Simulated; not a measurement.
# What other settings do to the phonons of AlCo (Pm-3m)

Aim: a phonon run on AlCo (Pm-3m) at the usual settings, then tests of other inputs against it.

Calculated with an electronic-structure code; DFT PBE, scalar-relativistic, plane waves, norm-conserving pseudopotentials.

## (1) The structure

It takes space group Pm-3m (No. 221, cubic). Conventional cell: a = 2.852 Å, b = 2.852 Å, c = 2.852 Å, α = 90.00°, β = 90.00°, γ = 90.00°. Nearest to Al lie 8 Co at 2.47 Å. Nearest to Co lie 8 Al at 2.47 Å. Farther neighbours are not listed.

As a file:

```cif
data_structure
_symmetry_space_group_name_H-M 'P 1'
_symmetry_Int_Tables_number 1
_cell_length_a 2.8518
_cell_length_b 2.8518
_cell_length_c 2.8518
_cell_angle_alpha 90.000
_cell_angle_beta 90.000
_cell_angle_gamma 90.000
_cell_volume 23.19
loop_
_atom_site_label
_atom_site_type_symbol
_atom_site_fract_x
_atom_site_fract_y
_atom_site_fract_z
_atom_site_occupancy
Al1 Al 0.00000 0.00000 0.00000 1
Co2 Co 0.50000 0.50000 0.50000 1
```

## (2) Zone-centre response

The cell comes from relaxations at this level that are not shown. The zone centre is the only wavevector solved here; it holds the modes that light can see, as far as symmetry allows. No field response is asked, since the mesh shows no gap.

The input, input.yaml:

```yaml
crystal:
  lattice:
    - [2.8517689564, 0.0, 0.0]
    - [0.0, 2.8517689564, 0.0]
    - [0.0, 0.0, 2.8517689564]
  atoms:
    - { symbol: Al, position: [0.0, 0.0, 0.0] }
    - { symbol: Co, position: [0.5, 0.5, 0.5] }
kpoints:
  mp_grid: { grid: [16, 16, 16] }
hamiltonian:
  xc: pbe
  pseudopotentials: { kind: nc }
scf:
  occupations: { method: methfessel_paxton, width: 0.15 }
output:
  eigenvalues: true
phonons:
  method: dfpt
```

Started as:

```
$ dft run input.yaml --threads 4 --pin off --max-ram 7168MiB --backend cpu --events-out ev --progress --plain --runs-dir out
```

Numbers of over 12 decimals in the logs are rounded to 6 here.

Log:

```text
Engine: dft, aarch64-unknown-linux-gnu
Pseudopotentials: kind: nc
Pseudopotential: Al, nc, valence charge 3, recommended cutoff 544.227725 eV (normal), Al.nc.paw
Pseudopotential: Co, nc, valence charge 17, recommended cutoff 1306.14654 eV (normal), Co.nc.paw (PseudoDojo's, or run here from an input of PseudoDojo's: the run reads no file of this project's for it)
Functional definition: PBE
  parameter kappa = 0.804
  parameter beta = 0.066725
  exchange = pbe_x(kappa = kappa, mu = beta*pi^2/3)
  correlation = pbe_c(beta = beta)
Crystal: 2 atoms, lattice volume = 23.192 Å³
Basis set: ecut = 1306.14654 eV, 2517 PW (Γ), exchange–correlation on 72×72×72 points (8 copies of the dense FFT grid, shifted against one another)
Bands: 14, of which v1, the nominal top of the filled ones, is band 10 counted from 1 (9 counted from 0)
Symmetry: 48 space group operations
k-points: 405 of 4096 (irreducible under 8 space group operations, time reversal used)
Non-local potential: Al, projectors of the file, l = 0: 2, l = 1: 2, l = 2: 2
Non-local potential: Co, projectors of the file, l = 0: 2, l = 1: 2, l = 2: 2
Initial density: superposition of atomic densities (chi_scale 0.1, normalization cell, long waves kept (reshape's long-wave potential 0.00 eV rms))
Initial wavefunctions: pseudopotential atomic-orbital guess
Functional: x = pbe(κ = 0.804, μ = 0.219515), c = pbe(β = 0.066725)
SCF iter   1: F=—  HF=-4333.095878 eV  |F-HF|=—  |Δ(HF+E_count)|=         —  Δρ=9.25e-2  dr2=1.32e0  ethr=3.10e-3  ⟨swp⟩=4.8  Hψ=28697  notcnv=0
preconditioner: auto → none  [metal: Δε(μ)=0.006 eV  Ē_g=8.568 eV  σ=0.150 eV  W_gap=0.04  n_scr=6 (ndim 8)  ℏωp=26.7 eV  f_vac=0.000  D(μ)=0.98/eV (n_scr^D=6)  sad-step TF]
SCF iter   2: F=—  HF=-4332.925418 eV  |F-HF|=—  |Δ(HF+E_count)|=   1.70e-1  S|Δr|=    0.00e0  Δρ=7.81e-2  dr2=4.99e-1  ethr=3.10e-3  ⟨swp⟩=2.1  Hψ=10464  notcnv=0  defer=18
SCF iter   3: F=—  HF=-4332.823458 eV  |F-HF|=—  |Δ(HF+E_count)|=   1.02e-1  S|Δr|=    0.00e0  Δρ=3.05e-2  dr2=1.61e-1  ethr=2.49e-3  ⟨swp⟩=2.6  Hψ=11120  notcnv=0  defer=18
SCF iter   4: F=—  HF=-4332.793043 eV  |F-HF|=—  |Δ(HF+E_count)|=   3.04e-2  S|Δr|=    0.00e0  Δρ=1.23e-2  dr2=2.36e-2  ethr=8.03e-4  ⟨swp⟩=1.0  Hψ=7051  notcnv=0  defer=13
SCF iter   5: F=—  HF=-4332.787400 eV  |F-HF|=—  |Δ(HF+E_count)|=   5.64e-3  S|Δr|=    0.00e0  Δρ=2.76e-3  dr2=1.23e-3  ethr=1.18e-4  ⟨swp⟩=1.1  Hψ=5853  notcnv=0  defer=13
SCF iter   6: F=—  HF=-4332.787114 eV  |F-HF|=—  |Δ(HF+E_count)|=   2.86e-4  S|Δr|=    0.00e0  Δρ=2.61e-4  dr2=1.13e-5  ethr=6.16e-6  ⟨swp⟩=1.7  Hψ=8039  notcnv=0  defer=13
SCF iter   7: F=—  HF=-4332.787110 eV  |F-HF|=—  |Δ(HF+E_count)|=   3.43e-6  S|Δr|=    0.00e0  Δρ=2.20e-5  dr2=2.57e-8  ethr=5.63e-8  ⟨swp⟩=2.2  Hψ=9436  notcnv=0  defer=13
SCF iter   8: F=—  HF=-4332.787110 eV  |F-HF|=—  |Δ(HF+E_count)|=   7.16e-8  S|Δr|=    0.00e0  Δρ=4.22e-6  dr2=3.20e-9  ethr=1.29e-10  ⟨swp⟩=2.9  Hψ=10937  notcnv=0  defer=13
SCF iter   9: F=-4332.787110 eV  HF=-4332.787110 eV  |F-HF|=9.09e-13  |Δ(HF+E_count)|=  3.87e-10  S|Δr|=    0.00e0  Δρ=2.30e-7  dr2=1.57e-12  ethr=1.00e-12  ⟨swp⟩=6.9  Hψ=37388  notcnv=0
SCF 1 converged in 9 iterations: F = -4332.787110 eV  dr2 = 1.57e-12
DFPT response loops at Γ: preconditioner auto → Kerker (q_TF=auto, 2.662 Å⁻¹) (partly filled bands, converged f_vac=0.004); β = 1.00, the filter's whole step (`scf.mixing.beta` (0.50) is not read by the response loops under this deck's `scf.mixing.preconditioner`; to damp them name `kerker` or `kerker_dos`, under which they read `scf.mixing.beta`, and type it under 1.00, their step now; both keys bind the ground state too); Broyden in place of MSR1
SCF converged after 9 iterations
Stability not checked: this state was not tested for a lower state beside it, because cold or Methfessel-Paxton smearing, or corrected tetrahedra, fill the levels in a way that the test cannot read (fill_not_monotonic; see scf.lower_state_search)
Free energy (F): -4332.787110 eV
Harris-Foulkes:  -4332.787110 eV  (|F-HF|=9.09e-13)
Internal energy: -4332.788521 eV  (E = F + TS)
E sigma→0 (E₀):  -4332.787463 eV
Entropy (-TS):   0.001410 eV (0.705 meV/atom)
Fermi energy:    14.675038 eV
Step filling:    the computed levels leave a gap of 0.0004 eV = 0.0 smearing widths at the electron count; against every level under it full and every level over it empty, smearing changes F+E_penalty+E_count by +0.261 meV and its σ→0 estimate by -0.091 meV
--- Per-component energies (eV) ---
  E_band       = -280.562535
  E_kinetic    = 1873.369650
  E_local      = -3881.189930  (includes V_loc(G=0)·N_el)
  E_nonlocal   = -501.237229
  E_hartree    = 1416.746422
  E_xc         = -899.304998
  E_vxc        = -604.997908  (∫ρ·V_xc dr)
  E_ewald      = -2341.172435
  E_smearing   = 0.001410  (= −TS)
  E_closure    = 0.000000  (closes the sum)
  Σ components = -4332.787110   (vs F -4332.787110, Δ=0.00e0)
--- Band table (eV; the first three rows and the last of 405) ---
  k-point 0: bands = [... 6 lower, 11.6881, 13.8547, 13.8547, 13.8547, 20.5957, 20.5957, 20.5957, 23.3824]
  k-point 1: bands = [... 6 lower, 11.7087, 13.8140, 13.8140, 13.8590, 19.8543, 20.7000, 20.7000, 23.3729]
  k-point 2: bands = [... 6 lower, 11.7680, 13.7023, 13.7023, 13.8710, 18.5297, 21.0029, 21.0029, 23.3445]
  k-point 404: bands = [... 6 lower, 10.7353, 14.4463, 14.4463, 17.0243, 17.0243, 17.0243, 18.7239, 19.9934]
--- Phonons (Γ-DFPT): 2 representative perturbations + reference, on 405 of 4096 k-points (Σ response iterations 6) ---
  k mesh reduced under 8 symmetry operations, with k and −k counted as one. Each operation leaves every solved perturbation unchanged. A smaller set is not used because it would not reduce the number of displacements times k-points to solve
  ASR residual: 7.814e-5 → 0.000e0 eV/Å²; symmetrization residual: 8.927e-6 eV/Å²
  ASR residual per site (eV/Å²): 2.05e-5 7.81e-5
  Γ frequencies (cm⁻¹): 0.00 0.00 0.00 327.24 327.24 327.24
  non-analytic LO–TO correction: not included (Born effective charges unavailable; polar crystals: no LO–TO splitting at Γ)
```

It took 7.7 min on 4 threads of Arm Neoverse N1, shared host; peak memory 1.7 GiB.

This step gave:

```
volume per atom                                         : 11.60 Å³
gap on the k-mesh                                       : 0 eV
sum-rule residual before enforcement                    : 7.81e-5 eV/Å²
point group                                             : m-3m
highest optical mode at the zone centre (no LO-TO term) : 327.2 cm⁻¹
lowest optical zone-centre mode                         : 327.2 cm⁻¹
```

Patterns of degenerate modes are one choice out of their space. Modes at Γ, with each element's share of the kinetic energy:

```csv
mode,frequency (cm⁻¹),symmetry,Al %,Co %
1,0.0,acoustic,31,69
2,0.0,acoustic,31,69
3,0.0,acoustic,31,69
4,327.2,T1u,69,31
5,327.2,T1u,69,31
6,327.2,T1u,69,31
```

Displacements in mode 6 (327.2 cm⁻¹), the largest set to 1:
```
Al1  0.00  0.00  1.00
Co2  0.00  0.00 -0.46
```

Before it was imposed, the acoustic sum rule was missed by 7.8e-5 eV/Å². Small misses are needed for a sound result but don't prove that mesh and cutoff are converged. The lowest optical mode is real, 327 cm⁻¹.

## (3) Test: a path without a q mesh

The change under test: a path without a q mesh. Against the base run the input also has a cap on SCF iterations.

input.yaml: that of step 2 with these lines changed.

```diff
@@ -15,2 +15,3 @@
   occupations: { method: methfessel_paxton, width: 0.15 }
+  max_iter: 100
 output:
@@ -19 +20,2 @@
   method: dfpt
+  qpath: { path: [[0, 0, 0], [0.5, 0, 0]], npoints: 10 }
```

Log:

```text
Error: invalid value for `phonons.qpath`: set with method: dfpt but no qmesh — the dispersion is interpolated from the force constants that qmesh's solves give; without qmesh the run has at most the zone centre's force constants, and it interpolates nothing from them; set qmesh ([4, 4, 4], say), the mesh of wave vectors that is solved, alongside qpath
```

Run time: 0.12 s. Hardware: 4 threads; peak memory 0.07 GiB.

The input was rejected at the start.

The program's message: “Error: invalid value for `phonons.qpath`: set with method: dfpt but no qmesh — the dispersion is interpolated from the force constants that qmesh's solves give; without qmesh the run has at most the z …”

The fault put into the input: a path without a q mesh.

## (4) Test: a typed displacement of 0.002 Å

The change under test: a typed displacement of 0.002 Å. A short step drowns in force noise and a long one picks up anharmonic terms. Against the base run the input also has finite displacements, to which this key belongs, in place of linear response, in a 2×2×2 supercell.

input.yaml, the sections that differ from step 3:

```yaml
scf:
  occupations: { method: methfessel_paxton, width: 0.15 }
phonons:
  method: fd
  supercell: [2, 2, 2]
  temperatures: { t_max: 1000, t_step: 50 }
  qpath:
    path:
      - [[0.0, 0.0, 0.0], [0.0, 0.5, 0.0], [0.5, 0.5, 0.0], [0.0, 0.0, 0.0], [0.5, 0.5, 0.5], [0.0, 0.5, 0.0]]
      - [[0.5, 0.5, 0.5], [0.5, 0.5, 0.0]]
    npoints: 10
  amplitude: 0.002
# crystal, kpoints, hamiltonian, output: as in step 3
```

Log:

```text
[...]
Crystal: 16 atoms, lattice volume = 185.538 Å³
Basis set: ecut = 1306.14654 eV, 19933 PW (Γ), exchange–correlation on 144×144×144 points (8 copies of the dense FFT grid, shifted against one another)
Bands: 96, of which v1, the nominal top of the filled ones, is band 80 counted from 1 (79 counted from 0)
Symmetry: 384 space group operations
k-points: 35 of 512
[...]
SCF iter   1: F=—  HF=-34662.296882 eV  |F-HF|=—  |Δ(HF+E_count)|=         —  Δρ=7.11e-8  dr2=8.35e-13  ethr=1.00e-12  ⟨swp⟩=3.0  Hψ=8682  notcnv=0
[...]
SCF iter   2: F=-34662.296882 eV  HF=-34662.296882 eV  |F-HF|=7.28e-12  |Δ(HF+E_count)|=  7.28e-12  S|Δr|=    0.00e0  Δρ=3.34e-8  dr2=2.59e-13  ethr=1.00e-12  ⟨swp⟩=3.0  Hψ=8299  notcnv=0
SCF 1 converged in 2 iterations: F = -34662.296882 eV  dr2 = 2.59e-13
Crystal: 2 atoms, lattice volume = 23.192 Å³
Basis set: ecut = 1306.14654 eV, 2517 PW (Γ), exchange–correlation on 72×72×72 points (8 copies of the dense FFT grid, shifted against one another)
Bands: 14, of which v1, the nominal top of the filled ones, is band 10 counted from 1 (9 counted from 0)
[... 1 set-up line as in the run before ...]
k-points: 165 of 4096
[...]
iter 1 solved again at ethr=5.00e-9 eV; its pass at ethr=3.10e-3 eV (dr2=1.00e-6 eV) is discarded
[...]
SCF iter   2: F=-4332.787110 eV  HF=-4332.787110 eV  |F-HF|=9.17e-10  |Δ(HF+E_count)|=   5.60e-7  S|Δr|=    0.00e0  Δρ=2.42e-6  dr2=9.93e-10  ethr=1.00e-12  ⟨swp⟩=7.0  Hψ=10528  notcnv=0
SCF 2 converged in 2 iterations: F = -4332.787110 eV  dr2 = 9.93e-10
phonons: the bands overlap, so this run is a metal and interpolates without the dipole-dipole term. If the crystal is really an insulator or semiconductor, its LO-TO splitting is missing
Symmetry: 6 space group operations
k-points: 65 of 512 (time reversal used)
[...]
SCF iter  13: F=-34662.296861 eV  HF=-34662.296861 eV  |F-HF|=2.18e-11  |Δ(HF+E_count)|=  7.28e-12  S|Δr|=    0.00e0  Δρ=3.43e-8  dr2=2.06e-12  ethr=1.00e-12  ⟨swp⟩=5.7  Hψ=25850  notcnv=0
SCF 3 converged in 13 iterations: F = -34662.296861 eV  dr2 = 2.06e-12
[...]
SCF iter  15: F=-34662.296859 eV  HF=-34662.296859 eV  |F-HF|=1.46e-11  |Δ(HF+E_count)|=  7.28e-12  S|Δr|=    0.00e0  Δρ=1.51e-8  dr2=4.80e-13  ethr=1.00e-12  ⟨swp⟩=5.1  Hψ=25349  notcnv=0
SCF 4 converged in 15 iterations: F = -34662.296859 eV  dr2 = 4.80e-13
SCF converged after 2 iterations
[...]
Free energy (F): -34662.296882 eV
[...]
Internal energy: -34662.308165 eV  (E = F + TS)
E sigma→0 (E₀):  -34662.299703 eV
Entropy (-TS):   0.011284 eV (0.705 meV/atom)
Fermi energy:    14.675038 eV
[...]
--- Band table (eV; the first three rows and the last of 35) ---
  k-point 0: bands = [... 76 lower, 13.9668, 14.4095, 14.4095, 14.4095, 14.4463, 14.4463, 14.8237, 14.8237, ... 12 higher]
  k-point 1: bands = [... 76 lower, 13.9625, 14.2772, 14.4109, 14.4449, 14.4690, 14.4690, 14.8216, 14.8216, ... 12 higher]
  k-point 2: bands = [... 76 lower, 13.8710, 13.9502, 14.4149, 14.4409, 14.5922, 14.5922, 14.8139, 14.8139, ... 12 higher]
  k-point 34: bands = [... 76 lower, 13.0880, 13.0880, 13.0880, 13.0880, 17.6211, 17.6211, 17.6211, 17.6211, ... 12 higher]
--- Phonons: 2 displaced members + reference (amplitude 0.002 Å, Σ member SCF iterations 28) ---
  symmetry images taken by strict's conditions (phonons.symmetry_images: auto; settled by no image being taken that strict refuses)
  ASR residual: 9.749e-5 → 0.000e0 eV/Å²; symmetrization residual: 9.473e-5 eV/Å²
  largest component of a force at the reference: 1.5e-27 eV/Å
  ASR residual per site (eV/Å²): 1.37e-5 9.75e-5
  Γ frequencies (cm⁻¹): 0.00 0.00 0.00 327.24 327.24 327.24
  density of states and harmonic sums: on the 22×22×22 q-mesh, interpolated from the force constants of a 2×2×2 supercell (no non-analytic term)
  largest difference from the sums on the solved wave vectors: F 6.07e-2 eV, S 9.30e-5 and C_V 3.23e-5 eV/K
  zero-point energy: 0.099935 eV/cell   skipped modes (ω ≤ 0): 3   left out of the sums: 4.70e-5 of the cell's modes: C_V's classical limit lies that fraction below 3 k_B per atom; for a crystal, a wire or a layer, F and S can be off by more, and a phonons.interpolated_qmesh denser along its periods is the remedy for the sampling
```

Run time: 24 min. Hardware: 4 threads; peak memory 5 GiB; 46 min of CPU time.

This step gave:

| Item | Value |
| --- | --- |
| atoms in the supercell | 16 |
| sum-rule residual before enforcement | 9.75e-5 eV/Å² |
| lowest frequency on the path | 0 cm⁻¹ |
| highest frequency on the path or at a solved wavevector | 403.3 cm⁻¹ |
| mean frequency | 268.7 cm⁻¹ |

Patterns of degenerate modes are one choice out of their space. Modes at Γ, with each element's share of the kinetic energy:

```csv
mode,frequency (cm⁻¹),symmetry,Al %,Co %
1,0.0,acoustic,31,69
2,0.0,acoustic,31,69
3,0.0,acoustic,31,69
4,327.2,T1u,69,31
5,327.2,T1u,69,31
6,327.2,T1u,69,31
```

With finite displacements and a typed displacement of 0.002 Å in place of linear response, the modes at Γ move by less than 0.1 cm⁻¹.

## (5) Test: spin polarisation on

The change under test: spin polarisation on. A non-magnetic cell should fall back to the same result. Against the base run the input also has Gaussian smearing of 0.05 eV.

The input, input.yaml:

```yaml
crystal:
  lattice:
    - [2.8517689564, 0.0, 0.0]
    - [0.0, 2.8517689564, 0.0]
    - [0.0, 0.0, 2.8517689564]
  atoms:
    - { symbol: Al, position: [0.0, 0.0, 0.0], spin: 1.0 }
    - { symbol: Co, position: [0.5, 0.5, 0.5] }
kpoints:
  mp_grid: { grid: [16, 16, 16] }
hamiltonian:
  xc: pbe
  pseudopotentials: { kind: nc }
scf:
  occupations: { method: gaussian, width: 0.05 }
output:
  eigenvalues: true
  populations: true
magnetization:
  spin_polarized: true
phonons:
  method: dfpt
```

Log:

```text
[...]
Crystal: 2 atoms, lattice volume = 23.192 Å³
Basis set: ecut = 1306.14654 eV, 2517 PW (Γ), exchange–correlation on 72×72×72 points (8 copies of the dense FFT grid, shifted against one another)
Bands: 15, of which v1, the nominal top of the filled ones, is band 10 counted from 1 (9 counted from 0)
[... 1 set-up line as in the run before ...]
[...]
k-points: 165 of 4096
[...]
Starting moments: Σ|m| = 1 μB on 1 of 2 sites
[...]
SCF 1 converged in 15 iterations: F = -4332.788061 eV  dr2 = 1.78e-11
Bands: 14, of which v1, the nominal top of the filled ones, is band 10 counted from 1 (9 counted from 0)
k-points: 405 of 4096 (irreducible under 8 space group operations, time reversal used)
[...]
Stability of the state it starts from, as read at its close in the collinear treatment: not read negative (Ritz values of 1 − χ₀K, real part plus size of imaginary part, from 0.22 to 0.25, by its mixing steps under the symmetry group of the SCF that read it); its run was given moments
[...]
SCF iter   5: F=-4332.788061 eV  HF=-4332.788061 eV  |F-HF|=2.73e-12  |Δ(HF+E_count)|=  4.55e-12  Δρ=4.12e-8 (↑4.12e-8 ↓4.12e-8)  dr2=5.15e-13  dr2_m=0.00e0  M=0.000 μB ∫|m|=0.000 μB  ethr=1.00e-12  ⟨swp⟩=4.6  Hψ=25268  notcnv=0
SCF 2 converged in 5 iterations: F = -4332.788061 eV  dr2 = 5.15e-13
[...]
SCF converged after 5 iterations
Magnetization: 0.0000 μB (10.0000 up, 10.0000 down)
Absolute magnetization: 0.0000 μB (∫|ρ↑−ρ↓|)
[...]
Per-site moments (μB) at R_I (Å): [(0.0, 1.018753), (0.0, 1.018753)]
Free energy (F): -4332.788061 eV
[...]
Internal energy: -4332.786875 eV  (E = F + TS)
E sigma→0 (E₀):  -4332.787468 eV
Entropy (-TS):   -0.001186 eV (-0.593 meV/atom)
Fermi energy:    14.670772 eV
[...]
--- Band table (eV; the first three rows and the last of 810) ---
  k-point 0 ↑: bands = [... 6 lower, 11.6883, 13.8550, 13.8550, 13.8550, 20.5957, 20.5957, 20.5957, 23.3825]
  k-point 1 ↑: bands = [... 6 lower, 11.7089, 13.8143, 13.8143, 13.8592, 19.8543, 20.7000, 20.7000, 23.3730]
  k-point 2 ↑: bands = [... 6 lower, 11.7682, 13.7026, 13.7026, 13.8712, 18.5298, 21.0029, 21.0029, 23.3446]
  k-point 404 ↓: bands = [... 6 lower, 10.7354, 14.4467, 14.4467, 17.0243, 17.0243, 17.0243, 18.7239, 19.9936]
[...]
ASR residual: 2.753e-4 → 0.000e0 eV/Å²; symmetrization residual: 4.736e-6 eV/Å²
  ASR residual per site (eV/Å²): 4.30e-7 2.75e-4
  Γ frequencies (cm⁻¹): 0.00 0.00 0.00 327.23 327.23 327.23
[...]
--- Löwdin populations: 2 sites ---
  site symbol       q [e]    m [muB]
     0     Al      3.2628     0.0000
     1     Co     16.5603     0.0000
  spilling = 0.008842 (of n_electrons = 20.000000)
```

Elapsed: 2 min, on 4 threads; peak memory 2.5 GiB; 7.9 min of CPU time.

This step gave:

| Quantity | Value |
| --- | --- |
| sum-rule residual before enforcement | 2.75e-4 eV/Å² |

Patterns of degenerate modes are one choice out of their space. The modes at Γ (shares of kinetic energy by element, %):

```csv
mode,frequency (cm⁻¹),symmetry,Al %,Co %
1,0.0,acoustic,31,69
2,0.0,acoustic,31,69
3,0.0,acoustic,31,69
4,327.2,T1u,69,31
5,327.2,T1u,69,31
6,327.2,T1u,69,31
```

With spin polarisation on the modes at Γ move by less than 0.1 cm⁻¹.

## (6) Summary of results

| Quantity | Value |
| --- | --- |
| highest optical mode at the zone centre (no LO-TO term), base | 327 cm⁻¹ |
| lowest optical zone-centre mode, base | 327 cm⁻¹ |
| highest optical mode at the zone centre (no LO-TO term), a typed displacement of 0.002 Å | 327 cm⁻¹ |
| lowest optical zone-centre mode, a typed displacement of 0.002 Å | 327 cm⁻¹ |
| highest optical mode at the zone centre (no LO-TO term), spin polarisation on | 327 cm⁻¹ |
| lowest optical zone-centre mode, spin polarisation on | 327 cm⁻¹ |

**Reading.** With a path without a q mesh the run was refused at the start: a path without a q mesh. With finite displacements and a typed displacement of 0.002 Å in place of linear response, the modes at Γ move by less than 0.1 cm⁻¹. With spin polarisation on the modes at Γ move by less than 0.1 cm⁻¹. With no gap, or one that is small against the smearing, the frequencies hang on the k mesh and the smearing, most of all near Kohn anomalies. The base run is without spin polarisation, although Co often carries a moment. These are harmonic frequencies at zero temperature: anharmonic shifts, linewidths and thermal expansion are left out.

[Logs are printed without paths, hosts, clocks, repeated set-up lines and the standing remarks that a program may print on its own settings, such as how far it seeks lower states.]

[Hosts, paths, dates, database ids (printed as entryN), source tags and the programs' standing remarks are cut or masked in the printed files.]
